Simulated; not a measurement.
**WCl6 (R-3) as a reference phase**

Aim: the relaxed structure and energy per atom of WCl6 (R-3), a reference for formation energies.

Method: plane-wave PAW DFT, PBEsol; relaxation of a reference phase for chemical potentials; PAW set soft_1.

### 1. The structure

Symmetry: R-3, No. 148, trigonal system. The conventional cell has a = 6.236 Å, b = 6.236 Å, c = 17.011 Å, α = 90.00°, β = 90.00°, γ = 120.00°. Nearest to W lie 6 Cl at 2.29 Å. Cl has 1 W at 2.29 Å nearest. Farther neighbours and most contacts between anions are not listed.

### 2. Reference phase

Cell and atoms are relaxed together, until forces and stress fall under their thresholds.

pbesol/input.yaml

```yaml
crystal:
  lattice:
    - [3.1177769, 1.8000494, 5.670323]
    - [-3.1177769, 1.8000494, 5.670323]
    - [0.0, -3.6000987, 5.670323]
  atoms:
    - { symbol: W, position: [1.0, 0.0, 0.0] }
    - { symbol: Cl, position: [0.77519365, 0.37630156, 0.0819005] }
    - { symbol: Cl, position: [0.22480635, 0.62369844, 0.9180995] }
    - { symbol: Cl, position: [0.37630156, 0.0819005, 0.77519365] }
    - { symbol: Cl, position: [0.0819005, 0.77519365, 0.37630156] }
    - { symbol: Cl, position: [0.62369844, 0.9180995, 0.22480635] }
    - { symbol: Cl, position: [0.9180995, 0.22480635, 0.62369844] }
basis:
  ecutwfc: 420
  xc_grid: 2
hamiltonian:
  xc: pbesol
  pseudopotentials: { kind: paw, paw: { folder: soft_1 }, xc_functional: pbe }
kpoints:
  mp_grid: { grid: [5, 5, 5] }
scf:
  occupations: { method: fermi_dirac, width: 0.01 }
  max_iter: 150
output:
  forces: true
  stress: true
relax:
  f_tol: 0.01
  max_steps: 60
  cell: {}
checkpoint:
  write: "../pbesol.run"
  compress: false
  write_wavefunctions: false
  write_every: 100000
```

Started as:

```
> dft run input.yaml --threads 4 --pin off --max-ram 7536MiB --backend cpu --events-out ev --progress --plain --runs-dir out
```

Numbers of over 12 decimals in the logs are rounded to 6 here.

The program printed:

```text
[... repeated set-up lines and file paths are left out, and long positions are rounded to six places ...]
Engine: dft, aarch64-unknown-linux-gnu
Pseudopotentials: kind: paw
Pseudopotential: W, paw, valence charge 14, recommended cutoff 420 eV (normal), soft_1/W.paw
Pseudopotential: Cl, paw, valence charge 7, recommended cutoff 420 eV (normal), soft_1/Cl.paw
Functional definition: PBEsol
  exchange = pbesol_x
  correlation = pbesol_c
Crystal: 7 atoms, lattice volume = 190.936 Å³
Basis set: ecut = 420 eV, 3769 PW (Γ), exchange–correlation on 90×90×90 points (8 copies of the dense FFT grid, shifted against one another)
Bands: 35, of which v1, the nominal top of the filled ones, is band 28 counted from 1 (27 counted from 0)
Symmetry: 6 space group operations
Space group: R-3 (ITA 148), of the structure as read, at distance tolerance 5.8e-5 Å
k-points: 23 of 125
Non-local potential: W, projectors of the file, l = 0: 3, l = 1: 2, l = 2: 2, l = 3: 1
Non-local potential: Cl, projectors of the file, l = 0: 2, l = 1: 2, l = 2: 1
PAW form: soft (Blöchl's): semilocal exchange-correlation on the pseudo side does not see the compensation charge
PAW frozen core: W, regenerated for the run's functional, and the local potential with it (the file was generated under x = pbe(κ = 0.804, μ = 0.219515), c = pbe(β = 0.066725))
PAW frozen core: Cl, regenerated for the run's functional, and the local potential with it (the file was generated under x = pbe(κ = 0.804, μ = 0.219515), c = pbe(β = 0.066725))
PAW one-centre angular grid: W, 590 points (default); XC on 64 Gauss nodes
PAW one-centre angular grid: Cl, 110 points (default); XC on 64 Gauss nodes
Initial density: superposition of atomic densities (chi_scale 0.1, normalization cell, long waves kept (reshape's long-wave potential 0.03 eV rms))
Initial wavefunctions: pseudopotential atomic-orbital guess
Functional: x = pbesol(κ = 0.804, μ = 0.123457), c = pbesol(β = 0.046)
SCF iter   1: F=—  HF=-16629.040061 eV  |F-HF|=—  |Δ(HF+E_count)|=         —  Δρ=2.81e-2  dr2=2.34e0  ethr=3.10e-3  ⟨swp⟩=10.3  Hψ=4244  notcnv=0
preconditioner: auto → Resta (q_TF=auto, 2.224 Å⁻¹)  ε∞=4.7  [insulator: Δε(μ)=1.548 eV  Ē_g=9.720 eV  σ=0.010 eV  W_gap=1.00  n_scr=34 (ndim 8)  ℏωp=18.6 eV  f_vac=0.048  D(μ)=0.00/eV (n_scr^D=0)  ε∞_Penn≈4.7]
SCF iter   2: F=—  HF=-16628.478704 eV  |F-HF|=—  |Δ(HF+E_count)|=   5.61e-1  Δρ=1.53e-2  dr2=4.26e-1  ethr=3.10e-3  ⟨swp⟩=3.9  Hψ=1474  notcnv=0  defer=46
SCF iter   3: F=—  HF=-16628.401016 eV  |F-HF|=—  |Δ(HF+E_count)|=   7.77e-2  Δρ=7.19e-3  dr2=2.44e-1  ethr=7.60e-4  ⟨swp⟩=3.0  Hψ=1499  notcnv=0  defer=46
SCF iter   4: F=—  HF=-16628.368331 eV  |F-HF|=—  |Δ(HF+E_count)|=   3.27e-2  Δρ=2.47e-3  dr2=1.01e-2  ethr=4.36e-4  ⟨swp⟩=3.0  Hψ=1364  notcnv=0  defer=46
SCF iter   5: F=—  HF=-16628.369665 eV  |F-HF|=—  |Δ(HF+E_count)|=   1.33e-3  Δρ=6.75e-4  dr2=2.79e-3  ethr=1.80e-5  ⟨swp⟩=3.0  Hψ=1813  notcnv=0  defer=46
SCF iter   6: F=—  HF=-16628.369629 eV  |F-HF|=—  |Δ(HF+E_count)|=   3.63e-5  Δρ=1.12e-4  dr2=4.77e-5  ethr=4.98e-6  ⟨swp⟩=2.1  Hψ=1293  notcnv=0  defer=46
SCF iter   7: F=—  HF=-16628.369752 eV  |F-HF|=—  |Δ(HF+E_count)|=   1.23e-4  Δρ=6.54e-5  dr2=1.62e-5  ethr=8.52e-8  ⟨swp⟩=2.0  Hψ=1188  notcnv=0  defer=46
SCF iter   8: F=—  HF=-16628.369757 eV  |F-HF|=—  |Δ(HF+E_count)|=   5.39e-6  Δρ=1.38e-5  dr2=6.82e-7  ethr=2.89e-8  ⟨swp⟩=2.0  Hψ=1070  notcnv=0  defer=46
SCF iter   9: F=-16628.369758 eV  HF=-16628.369758 eV  |F-HF|=6.02e-8  |Δ(HF+E_count)|=   4.24e-7  Δρ=4.89e-6  dr2=9.31e-8  ethr=1.79e-10  ⟨swp⟩=5.6  Hψ=3177  notcnv=0
SCF 1 converged in 9 iterations: F = -16628.369758 eV  dr2 = 9.31e-8
  greatest PAW one-centre occupation: 0.999 electrons in one spin orbital (limit 2), on the W atom at site 0 (counted from 0), in its partial waves of l = 0
relax step   1: F+E_penalty+E_count = -16628.36975751 eV  Δ(F+E_penalty+E_count) = +0.000e0 eV  max|allowed force component| = 1.146e-1 eV/Å  Δτ_max = 0.0000 Å  P = -0.534 GPa  Ω = 190.936 Å³  (9 SCF iters, dr2 threshold 1.00e-7 eV, accepted)
[... the SCF cycles and remarks between the steps are left out from here to the last step ...]
relax step   2: F+E_penalty+E_count = -16628.37174138 eV  Δ(F+E_penalty+E_count) = -1.984e-3 eV  max|allowed force component| = 6.708e-2 eV/Å  Δτ_max = 0.0115 Å  P = +0.238 GPa  Ω = 190.541 Å³  energy of the carried Pulay correction = +3.133e-5 eV  (5 SCF iters, dr2 threshold 7.00e-7 eV, accepted)
relax step   3: F+E_penalty+E_count = -16628.37267472 eV  Δ(F+E_penalty+E_count) = -9.333e-4 eV  max|allowed force component| = 9.254e-3 eV/Å  Δτ_max = 0.0060 Å  P = +0.008 GPa  Ω = 190.294 Å³  energy of the carried Pulay correction = +5.096e-5 eV  (5 SCF iters, dr2 threshold 2.81e-7 eV, accepted)
Initial wavefunctions: pseudopotential atomic-orbital guess (no wavefunctions were taken with the density)
iter 1 solved again at ethr=8.16e-6 eV; its pass at ethr=3.10e-3 eV (dr2=4.57e-3 eV) is discarded
SCF iter   1: F=—  HF=-16628.372588 eV  |F-HF|=—  |Δ(HF+E_count)|=         —  Δρ=7.67e-6  dr2=9.61e-8  ethr=8.16e-6  ⟨swp⟩=3.8  Hψ=6632  notcnv=0
eigensolver tolerance schedule: the retry pair's looser diagonalisation over-reported the residual by 47565.98 of it (diagonalisation noise at an unbounded share of the residual, at the tolerance the schedule requests for it); [...]
SCF iter   2: F=—  HF=-16628.372618 eV  |F-HF|=—  |Δ(HF+E_count)|=   3.00e-5  Δρ=4.62e-6  dr2=4.54e-8  ethr=1.72e-10  ⟨swp⟩=3.9  Hψ=2112  notcnv=0
SCF iter   3: F=—  HF=-16628.372618 eV  |F-HF|=—  |Δ(HF+E_count)|=   4.86e-9  Δρ=2.80e-6  dr2=1.73e-8  ethr=8.10e-11  ⟨swp⟩=1.0  Hψ=805  notcnv=0
SCF iter   4: F=—  HF=-16628.372618 eV  |F-HF|=—  |Δ(HF+E_count)|=   1.45e-8  Δρ=2.08e-6  dr2=1.30e-8  ethr=3.08e-11  ⟨swp⟩=2.0  Hψ=1426  notcnv=0
SCF iter   5: F=—  HF=-16628.372618 eV  |F-HF|=—  |Δ(HF+E_count)|=   1.55e-9  Δρ=1.06e-6  dr2=2.87e-9  ethr=2.31e-11  ⟨swp⟩=1.0  Hψ=805  notcnv=0
SCF iter   6: F=-16628.372618 eV  HF=-16628.372618 eV  |F-HF|=7.28e-12  |Δ(HF+E_count)|=  3.27e-10  Δρ=2.25e-7  dr2=6.26e-11  ethr=1.00e-12  ⟨swp⟩=4.0  Hψ=3915  notcnv=0
SCF 4 converged in 6 iterations: F = -16628.372618 eV  dr2 = 6.26e-11
relax step   4: F+E_penalty+E_count = -16628.37261791 eV  Δ(F+E_penalty+E_count) = +5.681e-5 eV  max|allowed force component| = 9.260e-3 eV/Å  Δτ_max = 0.0000 Å  P = +0.008 GPa  Ω = 190.294 Å³  stress off target by 1.86e-2 GPa  SCF on the basis re-selected at this cell (its energy is not comparable with the rows above)  (6 SCF iters)
basis re-selected at this cell: Δ(F+E_penalty+E_count) = +5.681e-5 eV, ΔP = -0.000 GPa vs the last step (what re-selecting the basis moved, of the pressure what is left beyond the Pulay correction that the steps carried, after the strain that the cell walked [...]
SCF converged after 6 iterations
Free energy (F): -16628.372618 eV
Harris-Foulkes:  -16628.372618 eV  (|F-HF|=7.28e-12)
Internal energy: -16628.372618 eV  (E = F + TS)
E sigma→0 (E₀):  -16628.372618 eV
Fermi energy:    2.486331 eV
--- Per-component energies (eV) ---
  E_band       = -521.712252
  E_kinetic    = 1326.019218
  E_local      = -3565.868854  (includes V_loc(G=0)·N_el)
  E_nonlocal   = 167.288559
  E_hartree    = 1325.815687
  E_xc         = -897.898895
  E_vxc        = -918.730672  (∫ρ·V_xc dr)
  E_paw        = -12299.672398  (= ΣΔE_a)
  E_vpaw       = -182.052736  (= ΣTr[D̂ρ^β])
  E_aug_tail   = 0.000815  (compensation charges beyond the density's cutoff)
  E_ewald      = -2684.749202
  E_core_change = 0.692451  (= ΣΔE_core)
  E_smearing   = -0.000000  (= −TS)
  E_closure    = 0.000000  (closes the sum)
  Σ components = -16628.372618   (vs F -16628.372618, Δ=0.00e0)
--- Forces (eV/Å), atoms counted from 1 ---
  atom   1  W      0.00000000     0.00000000    -0.00000000
  atom   2  Cl     0.00002656    -0.00153955     0.00925979
  atom   3  Cl    -0.00002656     0.00153955    -0.00925979
  atom   4  Cl    -0.00134657     0.00074677     0.00925979
  atom   5  Cl     0.00132001     0.00079278     0.00925979
  atom   6  Cl     0.00134657    -0.00074677    -0.00925979
  atom   7  Cl    -0.00132001    -0.00079278    -0.00925979
  max |Σ_I F_I| component: 1.84e-17 eV/Å
--- Stress (GPa, compression-positive) ---
        0.002567      -0.000000      -0.000000
        0.000000       0.002567       0.000000
       -0.000000       0.000000       0.018561
  P = ⅓ Tr σ = 0.0079 GPa (0.079 kbar)
--- Relaxed structure (3 steps of the walk, 3 accepted, 1 SCFs on fresh bases) ---
  F+E_penalty+E_count = -16628.37261791 eV   max|allowed force component| = 9.260e-3 eV/Å   (the final SCF, on the basis selected at the relaxed cell)
  cell:  # Å, volume = 190.2943 Å³
    - [3.117640, 1.799971, 5.651751]
    - [-3.117640, 1.799971, 5.651751]
    - [0, -3.599941, 5.651751]
  atoms:
    - { symbol: W, position: [1.0, -1.1102230246251565e-16, 0.0] }
    - { symbol: Cl, position: [0.775977, 0.375332, 0.082151] }
    - { symbol: Cl, position: [0.224023, 0.624668, 0.917849] }
    - { symbol: Cl, position: [0.375332, 0.082151, 0.775977] }
    - { symbol: Cl, position: [0.082151, 0.775977, 0.375332] }
    - { symbol: Cl, position: [0.624668, 0.917849, 0.224023] }
    - { symbol: Cl, position: [0.917849, 0.224023, 0.624668] }
```

The job ended after 13 s (4 threads of Arm Neoverse N1, shared host; peak memory 0.56 GiB).

Relaxation path:

| step | energy less that of the first step (eV) | largest force component (eV/Å) | pressure (GPa) | volume (Å³) |
| --- | --- | --- | --- | --- |
| 1 | 0.0000 | 0.1146 | -0.53 | 190.94 |
| 2 | -0.0020 | 0.0671 | 0.24 | 190.54 |
| 3 | -0.0029 | 0.0093 | 0.01 | 190.29 |
| 4* | -0.0029 | 0.0093 | 0.01 | 190.29 |

Relaxation steps marked * repeat the geometry before them on a plane-wave basis chosen anew for their cell, so energy and pressure can jump there.

Forces are held to the 6 operations that the run works with; a distortion that breaks them can't arise in this run.

| conventional cell, symmetrised | before | after | change |
| --- | --- | --- | --- |
| a (Å) | 6.236 | 6.235 | -0.0 % |
| b (Å) | 6.236 | 6.235 | -0.0 % |
| c (Å) | 17.011 | 16.955 | -0.3 % |
| volume (Å³/atom) | 27.28 | 27.18 | -0.3 % |

The relaxed structure:

```xyz
7
Lattice="3.1176 1.8000 5.6518 -3.1176 1.8000 5.6518 0.0000 -3.5999 5.6518" Properties=species:S:1:pos:R:3 pbc="T T T"
W     3.1176    1.8000    5.6518
Cl    1.2491    1.7766    6.9712
Cl   -1.2491   -1.7766    9.9840
Cl    0.9140   -1.9700    6.9712
Cl   -2.1631    0.1934    6.9712
Cl   -0.9140    1.9700    9.9840
Cl    2.1631   -0.1934    9.9840
```

This step gave:

```yaml
energy_per_atom_on_the_program_s_zero: -2375.4818 eV
```

The relaxation ends with a largest force component of 0.0093 eV/Å and a pressure of 0.01 GPa.

### 3. What came out

| Quantity | Value |
| --- | --- |
| formation energy from W (bcc) and Cl (Cl2 molecule) | -0.931 eV/atom |
| volume per atom, start and end | 27.28 and 27.18 Å³ |
| cell vectors at the end, lengths | 6.701, 6.701, 6.701 Å |

The cell shrank by 0.3 % in volume. First to last step the energy falls by 0.003 eV, across changes of basis; the largest move, 0.006 Å, is that of Cl7 and 5 other atoms alike. The energy per atom is on the program's own zero and has a meaning only in differences between runs alike.

[Logs are printed without paths, hosts, clocks, repeated set-up lines and the standing remarks that a program may print on its own settings, such as how far it seeks lower states.]

[Elemental Th, Pa, Ac and Ra were run at their measured lattice, without relaxation.]

[Hosts, paths, dates, database ids (printed as entryN), source tags and the programs' standing remarks are cut or masked in the printed files.]
